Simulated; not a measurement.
**Collinear magnetic orders of EuMg**

A self-consistent run ends on one state, which hangs on the start. Several orders of EuMg are therefore started and their energies compared.

Program: an electronic-structure code. Level of theory: PBEsol with U = 6 eV on Eu f; plane-wave spin-polarised DFT, collinear, default PAW files, self-consistent single point. Results are calculated unless marked as measured.

Most raw output is cut from this account.

## 1. Starting point

Symmetry: Pm-3m, No. 221, cubic system. Conventional cell: a = 4.041 Å, b = 4.041 Å, c = 4.041 Å, α = 90.00°, β = 90.00°, γ = 90.00°. Eu has 8 Mg at 3.50 Å nearest. Nearest to Mg lie 8 Eu at 3.50 Å. Farther neighbours are not listed.

Coordinates:

```cif
data_structure
_symmetry_space_group_name_H-M 'P 1'
_symmetry_Int_Tables_number 1
_cell_length_a 4.0413
_cell_length_b 4.0413
_cell_length_c 4.0413
_cell_angle_alpha 90.000
_cell_angle_beta 90.000
_cell_angle_gamma 90.000
_cell_volume 66.00
loop_
_atom_site_label
_atom_site_type_symbol
_atom_site_fract_x
_atom_site_fract_y
_atom_site_fract_z
_atom_site_occupancy
Eu1 Eu 0.50000 0.50000 0.50000 1
Mg2 Mg 0.00000 0.00000 0.00000 1
```

## 2. Start 1: ferro +

A self-consistent run from these starting moments shows which magnetic state they lead to.

All moments start parallel, the simplest order.

Contents of input.yaml:

```yaml
crystal:
  lattice:
    - [4.04133276, 0.0, 0.0]
    - [0.0, 4.04133276, 0.0]
    - [0.0, 0.0, 4.04133276]
  atoms:
    - { symbol: Eu, position: [0.5, 0.5, 0.5], spin: 7.0 }
    - { symbol: Mg, position: [0.0, 0.0, 0.0] }
magnetization:
  spin_polarized: true
kpoints:
  mp_grid: { grid: [10, 10, 10] }
hamiltonian:
  xc: pbesol
  hubbard:
    sites: [{ species: Eu, l: f, u_eff: 6.0 }]
    projectors: ortho-atomic
scf:
  occupations: { method: fermi_dirac, width: 0.1 }
  lower_state_search: "off"
checkpoint:
  write: ground.run
  compress: false
  write_wavefunctions: false
  write_every: 100000
```

The run is started by

```console
> dft run input.yaml --threads 4 --pin off --max-ram 8192MiB --backend cpu --events-out ev --progress --plain --runs-dir out
```

The job ended after 4.4 s (4 threads of Arm Neoverse V1, shared host; peak memory 0.44 GiB).

Site moment by atom:

| atom | site moment (μB) |
| --- | --- |
| Eu1 | 7.02 |
| Mg2 | 0.05 |

The run ends ferromagnetic, with moments up to 7.02 μB.

## 3. Run 2 (antiferro q=(1/2,1/2,1/2) +−)

Wavevectors q are in fractions of the reciprocal vectors of the first cell as typed.

Now an order with opposed moments, at the same cutoff and smearing.

The cell is doubled to 4 atoms to hold this order.

input.yaml, the sections that differ from step 2:

```yaml
crystal:
  lattice:
    - [8.08266552, 0.0, 0.0]
    - [4.04133276, 4.04133276, 0.0]
    - [4.04133276, 0.0, 4.04133276]
  atoms:
    - { symbol: Eu, position: [0.75, 0.5, 0.5], spin: 7.0 }
    - { symbol: Eu, position: [0.25, 0.5, 0.5], spin: -7.0 }
    - { symbol: Mg, position: [0.0, 0.0, 0.0] }
    - { symbol: Mg, position: [0.5, 0.0, 0.0] }
kpoints:
  mp_grid: { grid: [5, 10, 10] }
output:
  write_density: true
  write_potential: true
  elf: true
  volumetric_format: npy
# magnetization, hamiltonian, scf, checkpoint: as in step 2
```

It took 5.6 s on 4 threads; peak memory 0.67 GiB; 21 s of CPU time.

Site moment by atom:

| atom | site moment (μB) |
| --- | --- |
| Eu1 | 7.00 |
| Eu2 | -7.00 |
| Mg3 | 0.00 |
| Mg4 | 0.00 |

The run ends antiferromagnetic, with moments up to 7.00 μB, 2.39 meV an atom above the first run in free energy.

## 4. Order 3, typed as antiferro q=(0,0,1/2) +−

This order needs a doubled cell of 4 atoms.

This run holds the same structure in another cell (a 8.083 → 4.041 Å, b 5.715 → 4.041 Å, c 5.715 → 8.083 Å, α 60.0 → 90.0°, β 45.0 → 90.0°, γ 45.0 → 90.0°).

input.yaml, the sections that differ from step 3:

```yaml
crystal:
  lattice:
    - [4.04133276, 0.0, 0.0]
    - [0.0, 4.04133276, 0.0]
    - [0.0, 0.0, 8.08266552]
  atoms:
    - { symbol: Eu, position: [0.5, 0.5, 0.25], spin: 7.0 }
    - { symbol: Eu, position: [0.5, 0.5, 0.75], spin: -7.0 }
    - { symbol: Mg, position: [0.0, 0.0, 0.0] }
    - { symbol: Mg, position: [0.0, 0.0, 0.5] }
kpoints:
  mp_grid: { grid: [10, 10, 5] }
# magnetization, hamiltonian, scf, checkpoint: as in step 3
# output: removed
```

The job ended after 9.2 s (4 threads; peak memory 0.83 GiB; 36 s of CPU time).

Site moment by atom:

| atom | site moment (μB) |
| --- | --- |
| Eu1 | 7.02 |
| Eu2 | -7.02 |
| Mg3 | 0.00 |
| Mg4 | 0.00 |

The run ends antiferromagnetic, with moments up to 7.02 μB, 1.62 meV an atom below the first run in free energy.

## 5. Start 4: antiferro q=(0,1/2,1/2) +−

This order needs a doubled cell of 4 atoms.

This run holds the same structure in another cell (b 4.041 → 8.083 Å, c 8.083 → 5.715 Å, α 90.0 → 45.0°).

input.yaml, the sections that differ from step 4:

```yaml
crystal:
  lattice:
    - [4.04133276, 0.0, 0.0]
    - [0.0, 8.08266552, 0.0]
    - [0.0, 4.04133276, 4.04133276]
  atoms:
    - { symbol: Eu, position: [0.5, 0.0, 0.5], spin: 7.0 }
    - { symbol: Eu, position: [0.5, 0.5, 0.5], spin: -7.0 }
    - { symbol: Mg, position: [0.0, 0.0, 0.0] }
    - { symbol: Mg, position: [0.0, 0.5, 0.0] }
kpoints:
  mp_grid: { grid: [10, 5, 10] }
# magnetization, hamiltonian, scf, checkpoint: as in step 4
```

Elapsed: 11 s, on 4 threads; peak memory 0.92 GiB.

The run ends antiferromagnetic, with moments up to 7.05 μB, 9.08 meV an atom below the first run in free energy.

## 6. Ranking

Lowest of the starts tried; no proof of the ground state. Ranking, by row:

| typed order | final state | order kept | energy over the lowest (meV an atom) | energy (meV a magnetic atom) | largest moment (μB) | net moment (μB a cell) | atoms |
| --- | --- | --- | --- | --- | --- | --- | --- |
| antiferro q=(0,1/2,1/2) +- | antiferromagnetic | yes | 0 | 0 | 7.05 | 0 | 4 |
| antiferro q=(0,0,1/2) +- | antiferromagnetic | yes | 7.461 | 14.92 | 7.02 | 0 | 4 |
| ferro + | ferromagnetic | yes | 9.079 | 18.16 | 7.017 | 7.296 | 2 |
| antiferro q=(1/2,1/2,1/2) +- | antiferromagnetic | yes | 11.47 | 22.94 | 6.996 | 0 | 4 |

## 7. Against a Heisenberg model

Couplings from a run on the lowest state (constrained moments), the nearest shells, then any above a tenth of the largest J:

| pair | distance (Å) | mean J (meV) | range within the shell (meV) |
| --- | --- | --- | --- |
| Eu–Eu | 4.04 | -0.249 | 0 |
| Eu–Eu | 5.72 | -0.517 | 0.074 |
| Eu–Eu | 7.00 | 0.778 | 0 |
| Eu–Eu | 8.08 | 0.285 | 0.051 |
| Eu–Eu | 9.04 | -0.0404 | 0.011 |

With E = −Σ J e·e over ordered pairs, summed pair by pair out to 9.90 Å, the orders cost (meV a magnetic atom):

| typed order | self-consistent | from the couplings |
| --- | --- | --- |
| antiferro q=(0,1/2,1/2) +- | 0.0 | 0.0 |
| antiferro q=(0,0,1/2) +- | 14.9 | 13.3 |
| ferro + | 18.2 | 14.4 |
| antiferro q=(1/2,1/2,1/2) +- | 22.9 | 21.9 |

## 8. What came out

```
lowest state found                : antiferromagnetic (typed antiferro q=(0,1/2,1/2) +−)
largest site moment in that state : 7.05 μB
net moment a cell in that state   : 0 μB
next state                        : antiferromagnetic, 14.9 meV a magnetic atom higher
```

What this shows: Of the runs that finished, the antiferromagnetic state from the start «antiferro q=(0,1/2,1/2) +−» lies lowest, with moments up to 7.05 μB, 15 meV a magnetic atom below the next, another antiferromagnetic state. The moments on Eu change by no more than 1 % between the orders, so they keep their size. A coupling run on the lowest state with moments reads a negative rotation (-0.92 meV a cell at q = (-0.50, 0.00, -0.50) of its cell, a point of a coarse mesh), so another order, collinear or not, may lie lower; for orders in the ranking the self-consistent energies outweigh this reading. The couplings rank the orders as the self-consistent runs do; the largest miss is 3.77 meV, on an order at 18.2 meV.

To bear in mind: Only free energies at a smearing of 0.1 eV are compared; with states at the Fermi level the differences shift at zero width. Only 4 distinct end states were reached, which is no proof of the ground state: further patterns and wavevectors are not in the ranking. The cell is a computed entry of a database, at its computed volume; whether it is the phase that this substance takes at low temperature was not checked, so the results belong to this structure alone. The program's own search for lower states was off in the run that this rests on. The 4f shell is half filled, so it carries no orbital moment to first order.

[Logs and program files are shortened in this print: banners, set-up blocks, solver, clock and traceback lines can be left out without a mark of their own.]

[Logs are printed without paths, hosts, clocks, repeated set-up lines and the standing remarks that a program may print on its own settings, such as how far it seeks lower states.]

[Hosts, paths, dates, database ids (printed as entryN), source tags and the programs' standing remarks are cut or masked in the printed files.]

[Where a cell is said to come from a database of computed structures, the database is the Materials Project.]
